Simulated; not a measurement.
# How SrCaCl2F2 (model structure) absorbs and reflects light, part 2 of 3

Aim: the dielectric function of SrCaCl2F2 (model structure), and the optical constants that follow from it. The cell was made here by substitution or stacking, whether or not such a phase is known. It was built so: 1 of the 2 Sr atoms of the cell replaced by Ca in the P4/nmm structure of SrClF.

DFT, PBE, plane-wave PAW, default files, scalar-relativistic, independent-particle optical response without local fields.

So far: The starting structure; Relaxation. The relaxed cell has a = 4.045, c = 6.992 Å (conventional setting).

## (3) Ground state and bands

The self-consistent density comes first; it also tells whether there is a gap, which decides the occupations and the need for a Drude term.

This step: DFT, PBE, plane-wave PAW, default files, scalar-relativistic, ground state.

Contents of input.yaml:

```yaml
crystal:
  lattice:
    - [4.0445204947, 0.0, 0.0]
    - [0.0, 4.0445204947, 0.0]
    - [0.0, 0.0, 6.9917026436]
  atoms:
    - { symbol: Sr, position: [0.5, 0.0, 0.2028105224] }
    - { symbol: Ca, position: [0.0, 0.5, 0.8092856245] }
    - { symbol: Cl, position: [0.0, 0.5, 0.3598707279] }
    - { symbol: Cl, position: [0.5, 0.0, 0.6471421339] }
    - { symbol: F, position: [0.5, 0.5, -0.0095545043] }
    - { symbol: F, position: [0.0, 0.0, -0.0095545043] }
kpoints:
  mp_grid: { grid: [6, 6, 3] }
  band_path:
    path:
      - [[0.0, 0.0, 0.0], [0.0, 0.5, 0.0], [0.5, 0.5, 0.0], [0.0, 0.0, 0.0], [0.0, 0.0, 0.5], [0.0, 0.5, 0.5], [0.5, 0.5, 0.5], [0.0, 0.0, 0.5]]
      - [[0.0, 0.5, 0.0], [0.0, 0.5, 0.5]]
      - [[0.5, 0.5, 0.0], [0.5, 0.5, 0.5]]
    npoints: 7
scf:
  occupations: { method: fermi_dirac, width: 0.05 }
  n_extra_bands: 10
hamiltonian:
  xc: pbe
  pseudopotentials: { kind: paw }
output:
  forces: true
  stress: true
  populations: true
  write_bands: true
  write_density: true
  write_potential: true
  elf: true
  volumetric_format: npy
```

Run with:

```
$ dft run input.yaml --threads 2 --pin off --max-ram 5120MiB --backend cpu --events-out ev --progress --plain --runs-dir out
```

Numbers of over 12 decimals in the logs are rounded to 6 here.

Output:

```text
[...]
Crystal: 6 atoms, lattice volume = 114.371 Å³
Basis set: ecut = 420 eV, 2255 PW (Γ), exchange–correlation on 60×60×96 points (8 copies of the dense FFT grid, shifted against one another)
Bands: 34, of which v1, the nominal top of the filled ones, is band 24 counted from 1 (23 counted from 0)
Symmetry: 8 space group operations
[...]
k-points: 20 of 108 (time reversal used)
[...]
SCF iter   1: F=—  HF=-9150.410327 eV  |F-HF|=—  |Δ(HF+E_count)|=         —  Δρ=1.23e-3  dr2=2.14e-3  ethr=1.77e-3  ⟨swp⟩=9.6  Hψ=3959  notcnv=0
[...]
SCF iter   7: F=-9150.417286 eV  HF=-9150.417286 eV  |F-HF|=2.36e-8  |Δ(HF+E_count)|=   6.46e-8  Δρ=4.09e-6  dr2=4.01e-8  ethr=2.08e-10  ⟨swp⟩=14.8  Hψ=5340  notcnv=0
SCF 1 converged in 7 iterations: F = -9150.417286 eV  dr2 = 4.01e-8
[...]
NSCF: frozen V_eff on 66 k-points
SCF converged after 7 iterations
Free energy (F): -9150.417286 eV
[...]
Internal energy: -9150.417286 eV  (E = F + TS)
E sigma→0 (E₀):  -9150.417286 eV
Fermi energy:    7.315573 eV
[...]
--- Forces (eV/Å), atoms counted from 1 ---
  atom   1  Sr     0.00000000     0.00000000    -0.00331578
  atom   2  Ca    -0.00000000     0.00000000    -0.00341984
  atom   3  Cl    -0.00000000     0.00000000    -0.00051175
  atom   4  Cl    -0.00000000     0.00000000     0.00191257
  atom   5  F     -0.00000000     0.00000000     0.00264692
  atom   6  F      0.00000000     0.00000000     0.00264692
  max |Σ_I F_I| component: 4.09e-5 eV/Å
--- Stress (GPa, compression-positive) ---
       -0.018551       0.000000       0.000000
        0.000000      -0.018551       0.000000
        0.000000       0.000000       0.021355
  P = ⅓ Tr σ = -0.0052 GPa (-0.052 kbar)
--- Band table (eV; the first three rows and the last of 20) ---
  k-point 0: bands = [... 20 lower, 3.3938, 4.3394, 4.3642, 4.3642, 10.1117, 10.3075, 11.1803, 11.3985, ... 6 higher]
  k-point 1: bands = [... 20 lower, 3.4673, 3.9799, 4.3368, 4.3368, 10.4110, 10.9997, 11.2586, 11.4278, ... 6 higher]
  k-point 2: bands = [... 20 lower, 3.4203, 4.0844, 4.2797, 4.3282, 10.5608, 10.7968, 11.2863, 11.5059, ... 6 higher]
  k-point 19: bands = [... 20 lower, 3.4995, 3.8724, 3.8724, 3.9372, 11.6241, 11.8223, 11.8906, 11.8906, ... 6 higher]
--- Löwdin populations: 6 sites ---
  site symbol       q [e]
     0     Sr      8.3142
     1     Ca      8.3235
     2     Cl      7.7043
     3     Cl      7.7043
     4      F      7.7737
     5      F      7.7737
  spilling = 0.008464 (of n_electrons = 48.000000)
```

It took 11 s on 2 threads of Arm Neoverse V1, shared host; peak memory 0.43 GiB.

The column dr2 measures how far the density is from self-consistency, as an energy; F and HF (Harris–Foulkes) agree once it is small.

This step gave:

* free energy: -9150.4173 eV
* Fermi energy: 7.316 eV
* gap by band count: 5.748 eV
* electrons: 48
* symmetry operations: 8
* pressure: -0.005249 GPa
* gap on the k-mesh: 5.748 eV
* volume: 114.4 Å³
* gap on the path: 5.748 eV
* least direct gap on the path: 5.748 eV

There is a gap, 5.75 eV on the path, so no carriers' term is needed. The cell is left with a pressure of 0.0 GPa after its relaxation.

Electronic bands along the path, in eV, zero at the Fermi level; v1 is the highest filled band, c1 the lowest empty one:

| point | v4 | v3 | v2 | v1 | c1 | c2 | c3 | c4 |
| --- | --- | --- | --- | --- | --- | --- | --- | --- |
| Γ | -3.92 | -2.98 | -2.95 | -2.95 | 2.80 | 2.99 | 3.87 | 4.08 |
| 0.43 of the way | -3.88 | -3.33 | -3.08 | -3.00 | 3.50 | 3.66 | 4.00 | 4.24 |
| X | -3.75 | -3.34 | -3.23 | -3.20 | 3.55 | 3.87 | 4.06 | 4.57 |
| 0.57 of the way | -3.81 | -3.50 | -3.29 | -3.17 | 3.83 | 4.05 | 4.38 | 4.67 |
| M | -3.87 | -3.48 | -3.37 | -3.37 | 3.90 | 4.46 | 4.57 | 4.57 |
| 0.43 of the way | -3.86 | -3.46 | -3.20 | -3.08 | 3.73 | 4.06 | 4.44 | 4.68 |
| Γ | -3.92 | -2.98 | -2.95 | -2.95 | 2.80 | 2.99 | 3.87 | 4.08 |
| 0.43 of the way | -3.88 | -3.15 | -2.96 | -2.96 | 2.93 | 3.31 | 4.05 | 4.10 |
| Z | -3.82 | -3.51 | -2.99 | -2.99 | 3.30 | 3.69 | 4.12 | 4.12 |
| 0.43 of the way | -3.79 | -3.11 | -3.10 | -3.07 | 3.75 | 3.93 | 4.18 | 4.30 |
| R | -3.74 | -3.31 | -3.10 | -3.04 | 3.62 | 4.13 | 4.55 | 4.56 |
| 0.57 of the way | -3.84 | -3.59 | -3.34 | -3.20 | 4.16 | 4.39 | 4.59 | 4.73 |
| A | -3.80 | -3.47 | -3.47 | -3.35 | 4.52 | 4.58 | 4.58 | 4.60 |
| 0.57 of the way | -4.17 | -3.22 | -3.20 | -3.03 | 4.03 | 4.20 | 4.32 | 4.54 |
| Z | -3.82 | -3.51 | -2.99 | -2.99 | 3.30 | 3.69 | 4.12 | 4.12 |
| jump to X | -3.75 | -3.34 | -3.23 | -3.20 | 3.55 | 3.87 | 4.06 | 4.57 |
| 0.43 of the way | -3.75 | -3.33 | -3.17 | -3.13 | 3.57 | 4.01 | 4.15 | 4.56 |
| R | -3.74 | -3.31 | -3.10 | -3.04 | 3.62 | 4.13 | 4.55 | 4.56 |
| jump to M | -3.87 | -3.48 | -3.37 | -3.37 | 3.90 | 4.46 | 4.57 | 4.57 |
| 0.57 of the way | -3.83 | -3.43 | -3.43 | -3.40 | 4.21 | 4.50 | 4.57 | 4.57 |
| A | -3.80 | -3.47 | -3.47 | -3.35 | 4.52 | 4.58 | 4.58 | 4.60 |

Valence density in the ac plane at fractional y = 0.000, with atoms of Sr and Cl and F within 0.2 Å of it. It is the smooth field of the valence electrons, not physical close to the nuclei.

Values in e/Å³, 24 rows by 14 columns, each cell a mean:
```
11  6  1  0  0  0  0  0  0  0  0  1  3  8
 5  3  1  0  0  0  0  0  0  0  0  0  1  3
 1  1  0  0  0  0  0  0  0  0  0  0  0  1
 0  0  0  0  0  0  0  0  0  0  0  0  0  0
 0  0  0  0  0  0  0  0  0  0  0  0  0  0
 0  0  0  0  0  1  1  1  1  1  0  0  0  0
 0  0  0  0  1  1  2  2  2  1  0  0  0  0
 0  0  0  0  1  2  1  1  1  2  1  0  0  0
 0  0  0  0  1  2  1  0  1  2  1  0  0  0
 0  0  0  0  1  1  2  2  2  1  1  0  0  0
 0  0  0  0  0  1  1  1  1  1  0  0  0  0
 0  0  0  0  0  0  1  1  0  0  0  0  0  0
 0  0  0  0  0  0  0  0  0  0  0  0  0  0
 0  0  0  0  0  0  0  0  0  0  0  0  0  0
 0  0  0  0  0  0  0  0  0  0  0  0  0  0
 0  0  0  0  0  0  1  1  1  0  0  0  0  0
 0  0  0  0  0  1  2  2  2  1  0  0  0  0
 0  0  0  0  1  2  3  2  3  2  1  0  0  0
 0  0  0  0  1  2  2  2  3  2  1  0  0  0
 0  0  0  0  1  2  2  2  3  2  1  0  0  0
 0  0  0  0  1  2  2  3  2  1  0  0  0  0
 1  1  0  0  0  1  1  1  1  1  0  0  1  1
 6  4  1  0  0  0  0  0  0  0  0  0  2  4
12  7  2  0  0  0  0  0  0  0  0  1  3  9
```
Atoms in or near the plane, at fractional coordinates: Sr at (0.50, 0.20), Cl at (0.50, 0.65), F at (0.00, 0.99).

ELF in the ac plane at fractional y = 0.000, with atoms of Sr and Cl and F within 0.2 Å of it. It is the smooth field of the valence electrons, not physical close to the nuclei.

Values, 24 rows by 14 columns, each cell a mean:
```
0.59 0.74 0.78 0.59 0.15 0.03 0.01 0.01 0.01 0.04 0.31 0.66 0.80 0.70
0.78 0.80 0.71 0.44 0.09 0.02 0.02 0.02 0.02 0.03 0.20 0.52 0.77 0.79
0.73 0.66 0.41 0.16 0.04 0.06 0.14 0.16 0.11 0.05 0.06 0.21 0.54 0.69
0.41 0.32 0.12 0.05 0.12 0.30 0.49 0.53 0.43 0.25 0.07 0.06 0.19 0.35
0.08 0.06 0.06 0.17 0.49 0.69 0.78 0.79 0.76 0.65 0.35 0.13 0.05 0.07
0.03 0.04 0.20 0.50 0.78 0.84 0.86 0.85 0.86 0.83 0.69 0.42 0.11 0.04
0.03 0.09 0.44 0.73 0.86 0.86 0.79 0.75 0.83 0.87 0.82 0.67 0.28 0.07
0.03 0.14 0.57 0.79 0.87 0.83 0.53 0.38 0.67 0.85 0.85 0.75 0.39 0.09
0.03 0.14 0.56 0.78 0.86 0.81 0.48 0.31 0.64 0.84 0.85 0.74 0.39 0.09
0.02 0.09 0.46 0.72 0.85 0.85 0.76 0.71 0.81 0.86 0.82 0.67 0.29 0.06
0.02 0.05 0.29 0.60 0.81 0.87 0.88 0.88 0.88 0.86 0.75 0.53 0.16 0.03
0.01 0.02 0.11 0.33 0.65 0.79 0.85 0.86 0.84 0.76 0.54 0.26 0.05 0.02
0.01 0.01 0.04 0.11 0.34 0.51 0.62 0.64 0.59 0.47 0.24 0.09 0.02 0.01
0.02 0.01 0.02 0.02 0.05 0.08 0.11 0.12 0.10 0.07 0.04 0.02 0.01 0.01
0.02 0.02 0.01 0.02 0.04 0.10 0.17 0.20 0.15 0.08 0.03 0.02 0.01 0.02
0.02 0.02 0.02 0.05 0.29 0.55 0.71 0.74 0.67 0.49 0.17 0.04 0.02 0.02
0.02 0.02 0.03 0.19 0.66 0.83 0.85 0.85 0.85 0.81 0.49 0.12 0.02 0.02
0.02 0.02 0.07 0.40 0.83 0.85 0.63 0.50 0.74 0.86 0.72 0.28 0.02 0.02
0.03 0.02 0.09 0.48 0.85 0.80 0.24 0.05 0.48 0.83 0.78 0.34 0.03 0.02
0.14 0.08 0.07 0.37 0.83 0.81 0.38 0.19 0.58 0.84 0.71 0.24 0.05 0.10
0.52 0.39 0.12 0.15 0.67 0.85 0.79 0.74 0.83 0.84 0.45 0.11 0.22 0.44
0.77 0.72 0.41 0.12 0.31 0.70 0.85 0.86 0.82 0.62 0.16 0.17 0.57 0.74
0.75 0.80 0.72 0.35 0.08 0.23 0.53 0.59 0.43 0.17 0.12 0.47 0.80 0.79
0.53 0.72 0.79 0.55 0.10 0.04 0.11 0.13 0.08 0.04 0.24 0.65 0.80 0.67
```
Atoms in or near the plane, at fractional coordinates: Sr at (0.50, 0.20), Cl at (0.50, 0.65), F at (0.00, 0.99).

## (4) Spectrum

The spectrum is a sum over vertical transitions between filled and empty bands at the fixed density, so many empty bands are needed.

This step: DFT, PBE, plane-wave PAW, default files, scalar-relativistic, independent-particle optical response without local fields.

input.yaml, the sections that differ from step 3:

```yaml
kpoints:
  mp_grid: { grid: [6, 6, 3] }
scf:
  occupations: { method: fixed }
output:
  optics:
    e_range: [0, 30]
    de: 0.05
    sigma: 0.1
    nscf_kmesh: { grid: [6, 6, 4] }
    bands: auto
# crystal, hamiltonian: as in step 3
```

Output:

```text
[...]
Crystal: 6 atoms, lattice volume = 114.371 Å³
Basis set: ecut = 420 eV, 2255 PW (Γ)
Bands: 30, of which v1, the nominal top of the filled ones, is band 24 counted from 1 (23 counted from 0)
Symmetry: 8 space group operations
[...]
k-points: 20 of 108 (time reversal used)
[...]
SCF iter   1: F=—  HF=-9150.411984 eV  |F-HF|=—  |Δ(HF+E_count)|=         —  Δρ=7.50e-4  dr2=9.95e-4  ethr=1.77e-3  ⟨swp⟩=7.0  Hψ=2498  notcnv=0  defer=68
[...]
SCF iter  10: F=-9150.417330 eV  HF=-9150.417330 eV  |F-HF|=1.82e-12  |Δ(HF+E_count)|=  1.64e-11  Δρ=2.57e-8  dr2=7.63e-13  ethr=1.00e-12  ⟨swp⟩=12.4  Hψ=2995  notcnv=0
SCF 1 converged in 10 iterations: F = -9150.417330 eV  dr2 = 7.63e-13
[...]
output.optics: what the bands over the 113 summed would add to eps1, eps2 and the energy-loss function is held between a lower and an upper bound (6 Lanczos steps). eps1, eps2 and their loss function (loss_summed_bands) are given on every row as the summed bands alone make them. Along an axis, on a row where the two bounds hold the loss function to about 1 % of the greater of itself and 0.5 % of |1/eps|, its cell (loss_completed) is given, with the completed eps1 and eps2 that it is formed of (a cell that is left empty reads nan in the table and null in the record). The two bounds hold it so along every axis on all 601 rows up to 30.000 eV. [rest of the remark cut]
SCF converged after 10 iterations
Free energy (F): -9150.417330 eV
[...]
Internal energy: -9150.417330 eV  (E = F + TS)
E sigma→0 (E₀):  -9150.417330 eV
Fermi energy:    4.364148 eV
[...]
--- Band table (eV; the first three rows and the last of 20) ---
  k-point 0: bands = [... 20 lower, 3.3938, 4.3394, 4.3641, 4.3641, 10.1119, 10.3075, 11.1801, 11.3984, ... 2 higher]
  k-point 1: bands = [... 20 lower, 3.4673, 3.9799, 4.3368, 4.3368, 10.4111, 10.9997, 11.2587, 11.4277, ... 2 higher]
  k-point 2: bands = [... 20 lower, 3.4202, 4.0843, 4.2796, 4.3282, 10.5609, 10.7966, 11.2862, 11.5058, ... 2 higher]
  k-point 19: bands = [... 20 lower, 3.4995, 3.8724, 3.8724, 3.9372, 11.6238, 11.8222, 11.8905, 11.8905, ... 2 higher]
```

Wall time 2.7 min (2 threads); peak memory 1.4 GiB.

Numbers from this step:

| Property | Result |
| --- | --- |
| electronic dielectric constant ε∞, mean over x, y and z (by symmetry where fewer were run) | 3.169 |
| absorption onset, first axis (α over 10⁴ cm⁻¹, or the direct gap if that lies higher) | 5.925 eV |
| main peak of Im epsilon, first axis | 7.155 eV |
| least direct gap on the mesh | 5.748 eV |
| bands summed | 113 |
| spectra valid up to | 42.10 eV |
| program's estimate of the k-sum error in Im epsilon | 0.04 % |
| electrons in the f-sum | 35.03 |

The Im ε has structure finer than the step of the table below, so its rows give means over 1 eV, whole bins alone (the curve runs from 0 to 30 eV). Peaks (eV: height): E ∥ x or y 7.2: 6.10, 8.0: 5.30, 9.4: 4.59, 12.9: 2.96, 22.4: 2.62, 26.4: 2.50; E ∥ z 7.2: 4.94, 8.1: 5.93, 9.9: 3.86, 11.8: 3.34, 12.9: 4.51, 21.9: 2.23, 26.0: 2.37.

The Im ε by photon energy; means over each step:

| photon energy (eV) | E ∥ x or y | E ∥ z |
| --- | --- | --- |
| 5 | 0 | 0 |
| 6 | 0.250 | 0.181 |
| 7 | 3.91 | 2.66 |
| 8 | 4.52 | 5.06 |
| 9 | 4.27 | 3.58 |
| 10 | 3.44 | 3.15 |
| 11 | 2.15 | 2.46 |
| 12 | 2.23 | 2.48 |
| 13 | 2.30 | 2.79 |
| 14 | 1.50 | 1.95 |
| 15 | 1.34 | 1.18 |
| 16 | 1.18 | 0.945 |
| 17 | 0.766 | 0.941 |
| 18 | 0.580 | 0.579 |
| 19 | 0.464 | 0.426 |
| 20 | 0.571 | 0.410 |
| 21 | 1.14 | 0.748 |
| 22 | 1.80 | 1.69 |
| 23 | 1.57 | 1.74 |
| 24 | 0.962 | 0.986 |
| 25 | 0.484 | 0.603 |
| 26 | 1.51 | 1.85 |
| 27 | 1.74 | 1.55 |
| 28 | 0.523 | 0.515 |
| 29 | 0.365 | 0.363 |

The Re ε by photon energy:

| photon energy (eV) | E ∥ x or y | E ∥ z |
| --- | --- | --- |
| 0 | 3.20 | 3.11 |
| 1 | 3.22 | 3.14 |
| 2 | 3.29 | 3.20 |
| 3 | 3.44 | 3.33 |
| 4 | 3.69 | 3.55 |
| 5 | 4.15 | 3.96 |
| 6 | 5.46 | 5.03 |
| 7 | 7.26 | 7.67 |
| 8 | 2.77 | 3.50 |
| 9 | 1.42 | 1.16 |
| 10 | 0.502 | 1.24 |
| 11 | 0.737 | 0.786 |
| 12 | 1.34 | 0.417 |
| 13 | 0.130 | 0.173 |
| 14 | 0.282 | -0.218 |
| 15 | 0.0953 | -0.148 |
| 16 | 0.292 | 0.362 |
| 17 | 0.482 | 0.525 |
| 18 | 0.592 | 0.470 |
| 19 | 0.946 | 0.794 |
| 20 | 1.36 | 1.08 |
| 21 | 1.77 | 1.87 |
| 22 | 1.22 | 0.963 |
| 23 | 0.219 | 0.332 |
| 24 | -0.279 | -0.0275 |
| 25 | 0.783 | 0.906 |
| 26 | 1.58 | 0.923 |
| 27 | -0.442 | -0.603 |
| 28 | -0.283 | -0.244 |
| 29 | -0.0643 | -0.0149 |
| 30 | 0.241 | 0.258 |

Values under 1 per cm are given as 1. Absorption coefficient against photon energy:

| photon energy (eV) | E ∥ x or y (1/cm) | E ∥ z (1/cm) |
| --- | --- | --- |
| 0.00 | 1 | 1 |
| 1.00 | 1 | 1 |
| 2.00 | 1 | 1 |
| 3.00 | 1 | 1 |
| 4.00 | 1 | 1 |
| 5.00 | 1 | 1 |
| 6.00 | 22938 | 15605 |
| 7.00 | 6.6e5 | 3.5e5 |
| 8.00 | 1.0e6 | 1.1e6 |
| 9.00 | 1.1e6 | 1.0e6 |
| 10.00 | 1.3e6 | 1.2e6 |
| 11.00 | 9.2e5 | 9.7e5 |
| 12.00 | 8.9e5 | 1.1e6 |
| 13.00 | 1.6e6 | 1.9e6 |
| 14.00 | 1.2e6 | 1.4e6 |
| 15.00 | 1.2e6 | 1.2e6 |
| 16.00 | 1.2e6 | 1.0e6 |
| 17.00 | 7.3e5 | 9.3e5 |
| 18.00 | 5.7e5 | 6.1e5 |
| 19.00 | 4.7e5 | 4.4e5 |
| 20.00 | 5.0e5 | 4.0e5 |
| 21.00 | 9.1e5 | 4.6e5 |
| 22.00 | 1.4e6 | 1.6e6 |
| 23.00 | 1.9e6 | 2.1e6 |
| 24.00 | 1.9e6 | 1.4e6 |
| 25.00 | 5.6e5 | 6.1e5 |
| 26.00 | 1.2e6 | 2.4e6 |
| 27.00 | 3.0e6 | 2.8e6 |
| 28.00 | 1.9e6 | 1.8e6 |
| 29.00 | 1.3e6 | 1.3e6 |
| 30.00 | 6.0e5 | 7.4e5 |

The loss function −Im 1/ε at q → 0 has structure finer than the step of the table below, so its rows give means over 1 eV, whole bins alone (the curve runs from 0 to 30 eV). Peaks (eV: height): E ∥ x or y 16.6: 1.10, 24.1: 1.66, 28.3: 2.53, 29.2: 3.81; E ∥ z 17.8: 1.26, 24.1: 1.53, 28.6: 2.62, 29.2: 3.36.

Table of loss function −Im 1/ε at q → 0 by energy loss; means over each step:

| energy loss (eV) | E ∥ x or y | E ∥ z |
| --- | --- | --- |
| 5 | 0 | 0 |
| 6 | 0.00704 | 0.00613 |
| 7 | 0.0677 | 0.0541 |
| 8 | 0.152 | 0.135 |
| 9 | 0.197 | 0.242 |
| 10 | 0.292 | 0.259 |
| 11 | 0.426 | 0.340 |
| 12 | 0.367 | 0.361 |
| 13 | 0.435 | 0.324 |
| 14 | 0.643 | 0.518 |
| 15 | 0.714 | 0.861 |
| 16 | 0.775 | 0.897 |
| 17 | 0.962 | 0.842 |
| 18 | 0.810 | 0.994 |
| 19 | 0.410 | 0.497 |
| 20 | 0.265 | 0.286 |
| 21 | 0.287 | 0.178 |
| 22 | 0.346 | 0.352 |
| 23 | 0.618 | 0.536 |
| 24 | 1.12 | 1.01 |
| 25 | 0.678 | 0.513 |
| 26 | 0.328 | 0.412 |
| 27 | 0.509 | 0.578 |
| 28 | 1.64 | 1.69 |
| 29 | 2.83 | 2.69 |

Table of refractive index n and extinction k by photon energy:

| photon energy (eV) | n, E ∥ x or y | k, E ∥ x or y | n, E ∥ z | k, E ∥ z |
| --- | --- | --- | --- | --- |
| 0 | 1.79 | 0 | 1.76 | 0 |
| 2 | 1.82 | 0 | 1.79 | 0 |
| 4 | 1.92 | 0 | 1.89 | 0 |
| 6 | 2.34 | 0.0377 | 2.24 | 0.0257 |
| 8 | 2.08 | 1.25 | 2.28 | 1.30 |
| 10 | 1.46 | 1.28 | 1.62 | 1.18 |
| 12 | 1.37 | 0.733 | 1.13 | 0.927 |
| 14 | 0.974 | 0.817 | 0.885 | 1.00 |
| 16 | 0.904 | 0.725 | 0.879 | 0.641 |
| 18 | 0.830 | 0.312 | 0.763 | 0.334 |
| 20 | 1.19 | 0.246 | 1.06 | 0.196 |
| 22 | 1.27 | 0.633 | 1.22 | 0.725 |
| 24 | 0.563 | 0.772 | 0.569 | 0.592 |
| 26 | 1.34 | 0.450 | 1.32 | 0.901 |
| 28 | 0.397 | 0.664 | 0.411 | 0.642 |
| 30 | 0.529 | 0.197 | 0.563 | 0.244 |

Optical constants at common wavelengths, from n + ik = √ε:

| wavelength (nm) | n xy | k xy | R (%) xy | 1/α xy | n z | k z | R (%) z | 1/α z |
| --- | --- | --- | --- | --- | --- | --- | --- | --- |
| 800 | 1.80 | 0.000 | 8.2 | over 1 mm | 1.78 | 0.000 | 7.9 | over 1 mm |
| 633 | 1.81 | 0.000 | 8.4 | over 1 mm | 1.79 | 0.000 | 8.0 | over 1 mm |
| 450 | 1.84 | 0.000 | 8.8 | over 1 mm | 1.81 | 0.000 | 8.4 | over 1 mm |
| 405 | 1.86 | 0.000 | 9.0 | over 1 mm | 1.83 | 0.000 | 8.6 | over 1 mm |
| 308 | 1.92 | 0.000 | 10.0 | over 1 mm | 1.89 | 0.000 | 9.4 | over 1 mm |
| 248 | 2.04 | 0.000 | 11.7 | over 1 mm | 1.99 | 0.000 | 11.0 | over 1 mm |
| 193 | 2.50 | 0.129 | 18.5 | 119 nm | 2.38 | 0.099 | 16.8 | 154 nm |

Rows near the edge hang on the gap, which this functional as a rule makes too small, and phonon-assisted absorption is left out.

A film 1 µm thick would pass 85 % of daylight and look colourless in transmission (x = 0.313, y = 0.330).

At 1064 nm the birefringence n(z) − n(x) is -0.024: the crystal is uniaxial negative at this level.

The f-sum over the summed bands holds 35.0 of the cell's 48 electrons outside the frozen cores. Up to 30 eV the strength has a mean oscillator energy of 13.0 eV, well above the main peak, so higher transitions carry much of it.

(Part 2 of 3 ends here.)

[Logs are printed without paths, hosts, clocks, repeated set-up lines and the standing remarks that a program may print on its own settings, such as how far it seeks lower states.]

[Hosts, paths, dates, database ids (printed as entryN), source tags and the programs' standing remarks are cut or masked in the printed files.]
